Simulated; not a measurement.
## MgF2 (P4_2/mnm): Ta_Mg, q = −1

Wanted: the geometry of Ta_Mg at charge −1 in MgF2 (P4_2/mnm), and the states that it brings. We take a cell of 72 host atoms with 1 Mg taken out and 1 Ta put in.

Calculated with an electronic-structure code; plane-wave PAW DFT, PBEsol; relaxation and single points of a defect supercell at fixed charge in a uniform background.

## 1. Set-up

The cell holds 72 atoms: 23 Mg, 48 F and 1 Ta. Cell: a = 9.279 Å, b = 9.279 Å, c = 9.191 Å, α = 90.0°, β = 90.0°, γ = 90.0°. It derives from MgF2 (space group P4_2/mnm). Nearest the centre at fractional (0.500, 0.500, 0.667): Ta68 at 0.00 Å, F15 at 1.99 Å, F71 at 1.99 Å, F28 at 2.00 Å, F54 at 2.00 Å, F34 at 2.00 Å, F48 at 2.00 Å, Mg62 at 3.06 Å. The cell carries charge −1.

Screening for the image-charge correction: ε∞ = (2.03, 2.03, 2.06), ε0 = (5.73, 5.73, 4.84), from a response run on this crystal (DFPT, PBEsol) at that run's own cell.

The cell's shortest repeat is 9.2 Å.

The run is spin-polarised, with the moment locked to 2 μB.

## 2. Geometry, PBEsol

Random displacements of about 0.05 Å break the site symmetry at the start, so that the relaxation can reach a distorted minimum if there is one. Forces are taken at one point at (¼, ¼, ¼). The cell holds 1 electron more than the neutral one, with a uniform background that keeps it neutral on the whole. The moment is locked at 2 μB to get this spin state; other moments, where tried, are runs of their own.

The input, qm1_M2.relax/input.yaml:

```yaml
crystal:
  lattice:
    - [9.27873723, 0.0, 0.0]
    - [0.0, 9.27873723, 0.0]
    - [0.0, 0.0, 9.19092355]
  atoms:
    - { symbol: Mg, position: [0.25, 0.25, 0.16666667] }
    - { symbol: Mg, position: [0.0, 0.0, 0.0] }
    - { symbol: F, position: [0.34826869, 0.34826869, 0.0] }
    - { symbol: F, position: [0.40173131, 0.09826869, 0.16666667] }
    - { symbol: F, position: [0.15173131, 0.15173131, 0.0] }
    - { symbol: F, position: [0.09826869, 0.40173131, 0.16666667] }
    - { symbol: Mg, position: [0.25, 0.25, 0.5] }
    - { symbol: Mg, position: [0.0, 0.0, 0.33333333] }
    - { symbol: F, position: [0.34826869, 0.34826869, 0.33333333] }
    - { symbol: F, position: [0.40173131, 0.09826869, 0.5] }
    - { symbol: F, position: [0.15173131, 0.15173131, 0.33333333] }
    - { symbol: F, position: [0.09826869, 0.40173131, 0.5] }
    - { symbol: Mg, position: [0.25, 0.25, 0.83333333] }
    - { symbol: Mg, position: [0.0, 0.0, 0.66666667] }
    - { symbol: F, position: [0.34826869, 0.34826869, 0.66666667] }
    - { symbol: F, position: [0.40173131, 0.09826869, 0.83333333] }
    - { symbol: F, position: [0.15173131, 0.15173131, 0.66666667] }
    - { symbol: F, position: [0.09826869, 0.40173131, 0.83333333] }
    - { symbol: Mg, position: [0.25, 0.75, 0.16666667] }
    - { symbol: Mg, position: [0.0, 0.5, 0.0] }
    - { symbol: F, position: [0.34826869, 0.84826869, 0.0] }
    - { symbol: F, position: [0.40173131, 0.59826869, 0.16666667] }
    - { symbol: F, position: [0.15173131, 0.65173131, 0.0] }
    - { symbol: F, position: [0.09826869, 0.90173131, 0.16666667] }
    - { symbol: Mg, position: [0.25, 0.75, 0.5] }
    - { symbol: Mg, position: [0.0, 0.5, 0.33333333] }
    - { symbol: F, position: [0.34826869, 0.84826869, 0.33333333] }
    - { symbol: F, position: [0.40173131, 0.59826869, 0.5] }
    - { symbol: F, position: [0.15173131, 0.65173131, 0.33333333] }
    - { symbol: F, position: [0.09826869, 0.90173131, 0.5] }
    - { symbol: Mg, position: [0.25, 0.75, 0.83333333] }
    - { symbol: Mg, position: [0.0, 0.5, 0.66666667] }
    - { symbol: F, position: [0.34826869, 0.84826869, 0.66666667] }
    - { symbol: F, position: [0.40173131, 0.59826869, 0.83333333] }
    - { symbol: F, position: [0.15173131, 0.65173131, 0.66666667] }
    - { symbol: F, position: [0.09826869, 0.90173131, 0.83333333] }
    - { symbol: Mg, position: [0.75, 0.25, 0.16666667] }
    - { symbol: Mg, position: [0.5, 0.0, 0.0] }
    - { symbol: F, position: [0.84826869, 0.34826869, 0.0] }
    - { symbol: F, position: [0.90173131, 0.09826869, 0.16666667] }
    - { symbol: F, position: [0.65173131, 0.15173131, 0.0] }
    - { symbol: F, position: [0.59826869, 0.40173131, 0.16666667] }
    - { symbol: Mg, position: [0.75, 0.25, 0.5] }
    - { symbol: Mg, position: [0.5, 0.0, 0.33333333] }
    - { symbol: F, position: [0.84826869, 0.34826869, 0.33333333] }
    - { symbol: F, position: [0.90173131, 0.09826869, 0.5] }
    - { symbol: F, position: [0.65173131, 0.15173131, 0.33333333] }
    - { symbol: F, position: [0.59826869, 0.40173131, 0.5] }
    - { symbol: Mg, position: [0.75, 0.25, 0.83333333] }
    - { symbol: Mg, position: [0.5, 0.0, 0.66666667] }
    - { symbol: F, position: [0.84826869, 0.34826869, 0.66666667] }
    - { symbol: F, position: [0.90173131, 0.09826869, 0.83333333] }
    - { symbol: F, position: [0.65173131, 0.15173131, 0.66666667] }
    - { symbol: F, position: [0.59826869, 0.40173131, 0.83333333] }
    - { symbol: Mg, position: [0.75, 0.75, 0.16666667] }
    - { symbol: Mg, position: [0.5, 0.5, 0.0] }
    - { symbol: F, position: [0.84826869, 0.84826869, 0.0] }
    - { symbol: F, position: [0.90173131, 0.59826869, 0.16666667] }
    - { symbol: F, position: [0.65173131, 0.65173131, 0.0] }
    - { symbol: F, position: [0.59826869, 0.90173131, 0.16666667] }
    - { symbol: Mg, position: [0.75, 0.75, 0.5] }
    - { symbol: Mg, position: [0.5, 0.5, 0.33333333] }
    - { symbol: F, position: [0.84826869, 0.84826869, 0.33333333] }
    - { symbol: F, position: [0.90173131, 0.59826869, 0.5] }
    - { symbol: F, position: [0.65173131, 0.65173131, 0.33333333] }
    - { symbol: F, position: [0.59826869, 0.90173131, 0.5] }
    - { symbol: Mg, position: [0.75, 0.75, 0.83333333] }
    - { symbol: Ta, position: [0.5, 0.5, 0.66666667] }
    - { symbol: F, position: [0.84826869, 0.84826869, 0.66666667] }
    - { symbol: F, position: [0.90173131, 0.59826869, 0.83333333] }
    - { symbol: F, position: [0.65173131, 0.65173131, 0.66666667] }
    - { symbol: F, position: [0.59826869, 0.90173131, 0.83333333] }
  host:
    repeats: [2, 2, 3]
    atoms:
      - { symbol: Mg, position: [0.5, 0.5, 0.5] }
      - { symbol: Mg, position: [0.0, 0.0, 0.0] }
      - { symbol: F, position: [0.69653738, 0.69653738, 0.0] }
      - { symbol: F, position: [0.80346262, 0.19653738, 0.5] }
      - { symbol: F, position: [0.30346262, 0.30346262, 0.0] }
      - { symbol: F, position: [0.19653738, 0.80346262, 0.5] }
total_charge: -1
basis:
  ecutwfc: 420
  xc_grid: 2
hamiltonian:
  xc: pbesol
  pseudopotentials: { kind: paw, paw: { folder: soft_1 }, xc_functional: pbe }
kpoints:
  mp_grid: { grid: [1, 1, 1], shift: [0.25, 0.25, 0.25] }
magnetization:
  spin_polarized: true
  initial_magnetization: 2
  spin_locking: { lock_magnetization: hard }
scf:
  occupations: { method: fixed }
  max_iter: 60
output:
  forces: true
  charged_corrections:
    epsilon: [2.03, 2.03, 2.06]
    static_epsilon: [5.73, 5.73, 4.84]
    defect_position: [0.5, 0.5, 0.666667]
relax:
  f_tol: 0.02
  max_steps: 80
  random_displacement: { amplitude: 0.05, seed: 7570 }
checkpoint:
  write: "../qm1_M2.relax.run"
  compress: false
  write_wavefunctions: true
  write_every: 100000
```

On the command line:

```console
$ dft run input.yaml --threads 4 --pin off --max-ram 15073MiB --backend cpu --events-out ev --progress --plain --runs-dir out
```

Numbers of over 12 decimals in the logs are rounded to 6 here.

The program printed:

```text
[... repeated set-up lines and file paths are left out, and long positions are rounded to six places ...]
Engine: dft, x86_64-unknown-linux-gnu
Pseudopotentials: kind: paw
Pseudopotential: Mg, paw, valence charge 10, recommended cutoff 420 eV (normal), soft_1/Mg.paw
Pseudopotential: F, paw, valence charge 7, recommended cutoff 420 eV (normal), soft_1/F.paw
Pseudopotential: Ta, paw, valence charge 13, recommended cutoff 420 eV (normal), soft_1/Ta.paw
Functional definition: PBEsol
  exchange = pbesol_x
  correlation = pbesol_c
Crystal: 72 atoms, lattice volume = 791.292 Å³
Basis set: ecut = 420 eV, 15483 PW (Γ), exchange–correlation on 128×128×128 points (8 copies of the dense FFT grid, shifted against one another)
Bands: 363, of which v1, the nominal top of the filled ones, is band 290 counted from 1 (289 counted from 0)
Symmetry: 1 space group operations
k-points: 1
Non-local potential: Mg, projectors of the file, l = 0: 3, l = 1: 2, l = 2: 1
Non-local potential: F, projectors of the file, l = 0: 2, l = 1: 2, l = 2: 1
Non-local potential: Ta, projectors of the file, l = 0: 3, l = 1: 2, l = 2: 2, l = 3: 1
PAW form: soft (Blöchl's): semilocal exchange-correlation on the pseudo side does not see the compensation charge
PAW frozen core: Mg, regenerated for the run's functional, and the local potential with it (the file was generated under x = pbe(κ = 0.804, μ = 0.219515), c = pbe(β = 0.066725))
PAW frozen core: F, regenerated for the run's functional, and the local potential with it (the file was generated under x = pbe(κ = 0.804, μ = 0.219515), c = pbe(β = 0.066725))
PAW frozen core: Ta, regenerated for the run's functional, and the local potential with it (the file was generated under x = pbe(κ = 0.804, μ = 0.219515), c = pbe(β = 0.066725))
PAW one-centre angular grid: Mg, 110 points (default); XC on 64 Gauss nodes
PAW one-centre angular grid: F, 110 points (default); XC on 64 Gauss nodes
PAW one-centre angular grid: Ta, 590 points (default); XC on 64 Gauss nodes
Initial density: superposition of atomic densities (chi_scale 0.1, normalization cell, long waves kept (reshape's long-wave potential 0.21 eV rms))
Starting moments: Σ|m| = 2 μB on 72 of 72 sites
Initial wavefunctions: pseudopotential atomic-orbital guess
Functional: x = pbesol(κ = 0.804, μ = 0.123457), c = pbesol(β = 0.046)
SCF iter   1: F=—  HF=-92340.134737 eV  |F-HF|=—  |Δ(HF+E_count)|=         —  Δρ=6.70e-2 (↑6.70e-2 ↓6.27e-2)  dr2=1.17e2  dr2_m=9.69e-1  M=2.000 μB ∫|m|=2.156 μB  β_m=0.30  ethr=3.10e-3  ⟨swp⟩=5.0  Hψ=2447  notcnv=0  defer=140
preconditioner: auto → Resta (q_TF=auto, 2.591 Å⁻¹)  ε∞=3.1  [insulator: Δε(μ)=0.334 eV  Ē_g=17.938 eV  n_scr=250 (ndim 8)  ℏωp=26.0 eV  f_vac=0.003  ε∞_Penn≈3.1]
spin=Collinear: Resta preconditioning applied to the charge; magnetization (m = ρ↑ − ρ↓) channel mixes plain (no charge-response kernel on spin).
SCF iter   2: F=—  HF=-92314.152080 eV  |F-HF|=—  |Δ(HF+E_count)|=    2.60e1  Δρ=3.35e-2 (↑3.35e-2 ↓3.35e-2)  dr2=2.68e1  dr2_m=3.44e-1  M=2.000 μB ∫|m|=2.014 μB  β_m=0.40  ethr=3.10e-3  ⟨swp⟩=3.0  Hψ=1326  notcnv=0  defer=136
SCF iter   3: F=—  HF=-92308.192825 eV  |F-HF|=—  |Δ(HF+E_count)|=    5.96e0  Δρ=2.03e-2 (↑2.03e-2 ↓1.61e-2)  dr2=9.34e0  dr2_m=5.47e-1  M=2.000 μB ∫|m|=3.247 μB  β_m=0.52  ethr=3.10e-3  ⟨swp⟩=2.0  Hψ=1318  notcnv=0  defer=136
SCF iter   4: F=—  HF=-92307.244399 eV  |F-HF|=—  |Δ(HF+E_count)|=   9.48e-1  Δρ=9.53e-3 (↑9.53e-3 ↓5.13e-3)  dr2=2.79e0  dr2_m=1.20e-1  M=2.000 μB ∫|m|=2.101 μB  β_m=0.52  ethr=1.61e-3  ⟨swp⟩=3.0  Hψ=1230  notcnv=0  defer=139
SCF iter   5: F=—  HF=-92306.706803 eV  |F-HF|=—  |Δ(HF+E_count)|=   5.38e-1  Δρ=7.10e-3 (↑7.10e-3 ↓2.20e-3)  dr2=1.00e0  dr2_m=8.72e-2  M=2.000 μB ∫|m|=2.112 μB  β_m=0.65  ethr=4.81e-4  ⟨swp⟩=2.5  Hψ=844  notcnv=0  defer=140
SCF iter   6: F=—  HF=-92306.860507 eV  |F-HF|=—  |Δ(HF+E_count)|=   1.54e-1  Δρ=9.24e-3 (↑9.24e-3 ↓7.31e-4)  dr2=1.68e0  dr2_m=1.56e-1  M=2.000 μB ∫|m|=3.632 μB  β_m=0.59  ethr=1.73e-4  ⟨swp⟩=3.0  Hψ=1136  notcnv=0  defer=142
SCF iter   7: F=—  HF=-92306.746681 eV  |F-HF|=—  |Δ(HF+E_count)|=   1.14e-1  Δρ=7.59e-3 (↑7.59e-3 ↓6.59e-4)  dr2=1.09e0  dr2_m=1.03e-1  M=2.000 μB ∫|m|=3.624 μB  β_m=0.76  ethr=1.73e-4  ⟨swp⟩=2.5  Hψ=837  notcnv=0  defer=142
SCF iter   8: F=—  HF=-92306.715935 eV  |F-HF|=—  |Δ(HF+E_count)|=   3.07e-2  Δρ=7.38e-3 (↑7.38e-3 ↓4.12e-4)  dr2=9.93e-1  dr2_m=1.00e-1  M=2.000 μB ∫|m|=2.156 μB  β_m=0.63  ethr=1.73e-4  ⟨swp⟩=3.0  Hψ=889  notcnv=0  defer=142
SCF iter   9: F=—  HF=-92306.687386 eV  |F-HF|=—  |Δ(HF+E_count)|=   2.85e-2  Δρ=6.67e-3 (↑6.67e-3 ↓2.63e-4)  dr2=8.23e-1  dr2_m=8.22e-2  M=2.000 μB ∫|m|=2.170 μB  β_m=0.66  ethr=1.71e-4  ⟨swp⟩=1.0  Hψ=686  notcnv=0  defer=141
SCF iter  10: F=—  HF=-92306.698597 eV  |F-HF|=—  |Δ(HF+E_count)|=   1.12e-2  Δρ=6.59e-3 (↑6.59e-3 ↓1.45e-4)  dr2=7.77e-1  dr2_m=7.82e-2  M=2.000 μB ∫|m|=3.585 μB  β_m=0.72  ethr=1.42e-4  ⟨swp⟩=1.5  Hψ=684  notcnv=0  defer=140
SCF iter  11: F=—  HF=-92306.680005 eV  |F-HF|=—  |Δ(HF+E_count)|=   1.86e-2  Δρ=5.67e-3 (↑5.67e-3 ↓1.09e-4)  dr2=5.66e-1  dr2_m=5.81e-2  M=2.000 μB ∫|m|=3.509 μB  β_m=0.86  ethr=1.34e-4  ⟨swp⟩=1.5  Hψ=591  notcnv=0  defer=136
SCF iter  12: F=—  HF=-92306.672545 eV  |F-HF|=—  |Δ(HF+E_count)|=   7.46e-3  Δρ=2.31e-3 (↑2.31e-3 ↓1.44e-4)  dr2=2.52e-2  dr2_m=9.61e-3  M=2.000 μB ∫|m|=2.927 μB  β_m=0.71  ethr=9.75e-5  ⟨swp⟩=1.0  Hψ=683  notcnv=0  defer=136
SCF iter  13: F=-92306.194606 eV  HF=-92306.683175 eV  |F-HF|=4.89e-1  |Δ(HF+E_count)|=   1.06e-2  Δρ=5.79e-3 (↑5.79e-3 ↓1.62e-4)  dr2=5.93e-1  dr2_m=6.06e-2  M=2.000 μB ∫|m|=3.522 μB  β_m=0.71  ethr=4.35e-6  ⟨swp⟩=2.0  Hψ=933  notcnv=0  defer=140
SCF iter  14: F=-92306.275955 eV  HF=-92306.677681 eV  |F-HF|=4.02e-1  |Δ(HF+E_count)|=   5.49e-3  Δρ=5.32e-3 (↑5.32e-3 ↓6.86e-5)  dr2=4.97e-1  dr2_m=5.16e-2  M=2.000 μB ∫|m|=2.295 μB  β_m=0.59  ethr=4.35e-6  ⟨swp⟩=2.5  Hψ=1008  notcnv=0  defer=142
SCF iter  15: F=-92306.645424 eV  HF=-92306.674525 eV  |F-HF|=2.91e-2  |Δ(HF+E_count)|=   3.16e-3  Δρ=2.46e-3 (↑2.46e-3 ↓2.55e-5)  dr2=4.84e-2  dr2_m=1.10e-2  M=2.000 μB ∫|m|=3.020 μB  β_m=0.47  ethr=4.35e-6  ⟨swp⟩=1.5  Hψ=591  notcnv=0  defer=140
SCF iter  16: F=-92306.664018 eV  HF=-92306.674318 eV  |F-HF|=1.03e-2  |Δ(HF+E_count)|=   2.07e-4  Δρ=2.35e-3 (↑2.35e-3 ↓3.63e-5)  dr2=2.81e-2  dr2_m=9.98e-3  M=2.000 μB ∫|m|=2.945 μB  β_m=0.42  ethr=4.35e-6  ⟨swp⟩=1.0  Hψ=590  notcnv=0  defer=137
[...]
[... the SCF cycles and remarks between the steps are left out from here to the last step ...]
relax step   2: F+E_penalty+E_count = -92308.16101465 eV  Δ(F+E_penalty+E_count) = -1.486e0 eV  max|allowed force component| = 1.721e0 eV/Å  Δτ_max = 0.1264 Å  (8 SCF iters, dr2 threshold 1.00e-4 eV, accepted)
relax step   3: F+E_penalty+E_count = -92308.90039524 eV  Δ(F+E_penalty+E_count) = -7.394e-1 eV  max|allowed force component| = 3.298e-1 eV/Å  Δτ_max = 0.2000 Å  (6 SCF iters, dr2 threshold 1.00e-4 eV, accepted)
relax step   4: F+E_penalty+E_count = -92309.01302430 eV  Δ(F+E_penalty+E_count) = -1.126e-1 eV  max|allowed force component| = 1.636e-1 eV/Å  Δτ_max = 0.2000 Å  (7 SCF iters, dr2 threshold 6.80e-6 eV, accepted)
relax step   5: F+E_penalty+E_count = -92309.02825602 eV  Δ(F+E_penalty+E_count) = -1.523e-2 eV  max|allowed force component| = 1.014e-1 eV/Å  Δτ_max = 0.0912 Å  (8 SCF iters, dr2 threshold 1.67e-6 eV, accepted)
relax step   6: F+E_penalty+E_count = -92309.03571585 eV  Δ(F+E_penalty+E_count) = -7.460e-3 eV  max|allowed force component| = 6.873e-2 eV/Å  Δτ_max = 0.0426 Å  (7 SCF iters, dr2 threshold 2.53e-6 eV, accepted)
relax step   7: F+E_penalty+E_count = -92309.03826451 eV  Δ(F+E_penalty+E_count) = -2.549e-3 eV  max|allowed force component| = 1.169e-2 eV/Å  Δτ_max = 0.0126 Å  (6 SCF iters, dr2 threshold 1.82e-6 eV, accepted)
iter 1 solved again at ethr=3.62e-11 eV; its pass at ethr=3.10e-3 eV (dr2=2.10e-7 eV) is discarded
SCF iter   1: F=—  HF=-92309.038265 eV  |F-HF|=—  |Δ(HF+E_count)|=         —  Δρ=3.35e-6 (↑3.35e-6 ↓3.07e-6)  dr2=2.11e-7  dr2_m=1.14e-8  M=2.000 μB ∫|m|=2.600 μB  β_m=0.30  ethr=3.62e-11  ⟨swp⟩=1.0  Hψ=1770  notcnv=0  defer=136
iter 2 did not close the SCF: its close was put off for a magnetic moment that had not settled (scf_convergence_deferred on its scf_iter line)
SCF iter   2: F=-92309.038265 eV  HF=-92309.038265 eV  |F-HF|=8.57e-9  |Δ(HF+E_count)|=   9.50e-9  Δρ=1.78e-6 (↑1.78e-6 ↓1.62e-6)  dr2=7.38e-8  dr2_m=7.71e-9  M=2.000 μB ∫|m|=2.600 μB  β_m=0.45  ethr=1.72e-11  ⟨swp⟩=2.0  Hψ=1736  notcnv=0
iter 3 did not close the SCF: its close was put off for a magnetic moment that had not settled (scf_convergence_deferred on its scf_iter line)
SCF iter   3: F=-92309.038265 eV  HF=-92309.038265 eV  |F-HF|=7.83e-9  |Δ(HF+E_count)|=   2.53e-8  Δρ=9.57e-7 (↑9.57e-7 ↓8.15e-7)  dr2=2.26e-8  dr2_m=3.03e-9  M=2.000 μB ∫|m|=2.600 μB  β_m=0.72  ethr=1.27e-11  ⟨swp⟩=1.0  Hψ=1715  notcnv=0
SCF iter   4: F=-92309.038265 eV  HF=-92309.038265 eV  |F-HF|=4.09e-9  |Δ(HF+E_count)|=   1.81e-8  Δρ=3.41e-7 (↑2.14e-7 ↓3.41e-7)  dr2=5.11e-9  dr2_m=1.06e-10  M=2.000 μB ∫|m|=2.600 μB  ethr=3.90e-12  ⟨swp⟩=2.0  Hψ=1862  notcnv=0
SCF 8 converged in 4 iterations: F = -92309.038265 eV  dr2 = 5.11e-9
relax step   8: F+E_penalty+E_count = -92309.03826463 eV  Δ(F+E_penalty+E_count) = -1.113e-7 eV  max|allowed force component| = 1.170e-2 eV/Å  Δτ_max = 0.0000 Å  (4 SCF iters, accepted)
NSCF: frozen V_eff on 1 k-points
the band table was solved once a step of the walk had ended and its energy, with any forces and stress, was formed, with the checks that follow a solve (3050 applications of the Hamiltonian). They found nothing against the state; [...]
SCF converged after 4 iterations
Magnetization: 2.0000 μB (291.0000 up, 289.0000 down)
Absolute magnetization: 2.6075 μB (∫|ρ↑−ρ↓|, with the PAW one-centre terms)
Spin contamination: 0.1494 ħ² per cell (⟨S²⟩ above its minimum at these occupations)
Per-site moments (μB) at R_I (Å): [(-0.000762125, 0.814211), (-0.00071714, 0.816093), (-1.1445205451231022e-6, 0.814576), [... 69 left out ...]
Free energy (F): -92309.038265 eV
Harris-Foulkes:  -92309.038265 eV  (|F-HF|=4.09e-9)
Internal energy: -92309.038265 eV  (E = F + TS)
E sigma→0 (E₀):  -92309.038265 eV
Fermi energy:    9.470459 (↑ 9.064591, ↓ 9.470459) eV
--- Per-component energies (eV) ---
  E_band       = -9656.922197
  E_kinetic    = 11591.828243
  E_local      = -65330.118722  (includes V_loc(G=0)·N_el)
  E_nonlocal   = 8687.177830
  E_hartree    = 22870.779118
  E_xc         = -4608.383259
  E_vxc        = -5774.545281  (∫ρ·V_xc dr)
  E_paw        = -24366.172331  (= ΣΔE_a)
  E_vpaw       = -4572.853694  (= ΣTr[D̂ρ^β])
  E_aug_tail   = 0.029950  (compensation charges beyond the density's cutoff)
  E_ewald      = -41157.783888
  E_core_change = 3.604794  (= ΣΔE_core)
  E_smearing   = -0.000000  (= −TS)
  E_closure    = 0.000000  (closes the sum)
  E_deformation_potential = -13.144158  (in the stress; not in F)
  Σ components = -92309.038265   (vs F -92309.038265, Δ=0.00e0)
--- Forces (eV/Å), atoms counted from 1 ---
  atom   1  Mg     0.00357924     0.00804797     0.00277360
  atom   2  Mg    -0.00222360     0.00190654    -0.00388257
  [... 12 atoms left out ...]
  atom  15  F      0.00402904     0.00461451    -0.00192909
  [... 12 atoms left out ...]
  atom  28  F     -0.00811468     0.00417183     0.00400039
  [... 5 atoms left out ...]
  atom  34  F     -0.00186432     0.00571651    -0.00267910
  atom  35  F      0.00564074     0.00783101     0.00074720
  [... 12 atoms left out ...]
  atom  48  F      0.00181932    -0.00409263     0.00521380
  [... 5 atoms left out ...]
  atom  54  F      0.00705503     0.00028267    -0.00670525
  [... 1 atom left out ...]
  atom  56  Mg    -0.00874116     0.00522841     0.00296812
  [... 5 atoms left out ...]
  atom  62  Mg     0.00380703    -0.00014255    -0.00209840
  [... 5 atoms left out ...]
  atom  68  Ta    -0.00514829     0.00214169    -0.00254889
  [... 2 atoms left out ...]
  atom  71  F     -0.00252748    -0.00289373     0.00273352
  [... 1 atom left out ...]
  max |Σ_I F_I| component: 6.73e-6 eV/Å
--- Charged-cell corrections in eV (Makov–Payne, q = -1.000 e, ε = [5.730, 5.730, 4.840]) ---
  F (periodic)     = -92309.038265  (uncorrected; the corrections below are reported, never added to it)
  E_corr1          = +0.406973  (monopole, q²α_M/2ε̄L, of the cell on which ε is isotropic)
  F Makov-Payne    = -92308.631292  (F + E_corr1; no measured alignment; for a localised charge, not one spread in a band: unchecked)
  no potential alignment in this run, which stands beside a crystal: run the host's input off dft write-host-input, and read the two finished runs by dft place-levels (neither reads a slab, a wire or a sheet, whose cell leaves a vacuum)
--- Band table (eV) ---
  k-point 0 ↑: bands = ["-68.0552", "-68.0537", "-68.0429", "-68.0291", [... 355 left out ...] "18.0182", "18.0382", "18.0913", "18.1374"]
  k-point 0 ↓: bands = ["-68.0565", "-68.0550", "-68.0441", "-68.0303", [... 355 left out ...] "18.0199", "18.0339", "18.1023", "18.1439"]
--- Relaxed structure (8 steps of the walk, 8 accepted, 0 SCFs on fresh bases) ---
  F+E_penalty+E_count = -92309.03826463 eV   max|allowed force component| = 1.170e-2 eV/Å
  atoms:
    - { symbol: Mg, position: [0.249773, 0.246942, 0.166900] }
    - { symbol: Mg, position: [2.671510488699054e-5, 0.000375, -4.232746978550462e-5] }
    [... 12 atoms left out ...]
    - { symbol: F, position: [0.309591, 0.369238, 0.666668] }
    [... 12 atoms left out ...]
    - { symbol: F, position: [0.377559, 0.578349, 0.479155] }
    [... 5 atoms left out ...]
    - { symbol: F, position: [0.378360, 0.579304, 0.854751] }
    - { symbol: F, position: [0.147377, 0.653763, 0.667074] }
    [... 12 atoms left out ...]
    - { symbol: F, position: [0.621832, 0.421615, 0.478998] }
    [... 5 atoms left out ...]
    - { symbol: F, position: [0.622694, 0.422562, 0.855042] }
    [... 1 atom left out ...]
    - { symbol: Mg, position: [0.500114, 0.500299, 0.007220] }
    [... 5 atoms left out ...]
    - { symbol: Mg, position: [0.499765, 0.500323, 0.326720] }
    [... 5 atoms left out ...]
    - { symbol: Ta, position: [0.499971, 0.499880, 0.667006] }
    [... 2 atoms left out ...]
    - { symbol: F, position: [0.689535, 0.631855, 0.667243] }
    [... 1 atom left out ...]
```

It took 4.8 min on 4 threads of Intel Xeon Platinum 8259CL at 2.50GHz (Skylake/Cascade Lake), shared host; peak memory 3.3 GiB; 17 min of CPU time.

(Part 1 of 2 ends here.)

[Logs are printed without paths, hosts, clocks, repeated set-up lines and the standing remarks that a program may print on its own settings, such as how far it seeks lower states.]

[Hosts, paths, dates, database ids (printed as entryN), source tags and the programs' standing remarks are cut or masked in the printed files.]

[A defect's name tells the site on which it was built; relaxed atoms can leave that site.]

[For some hosts the program warned that the k-mesh of the response run may be too coarse for force constants and the static dielectric constant; such warnings are not shown here.]
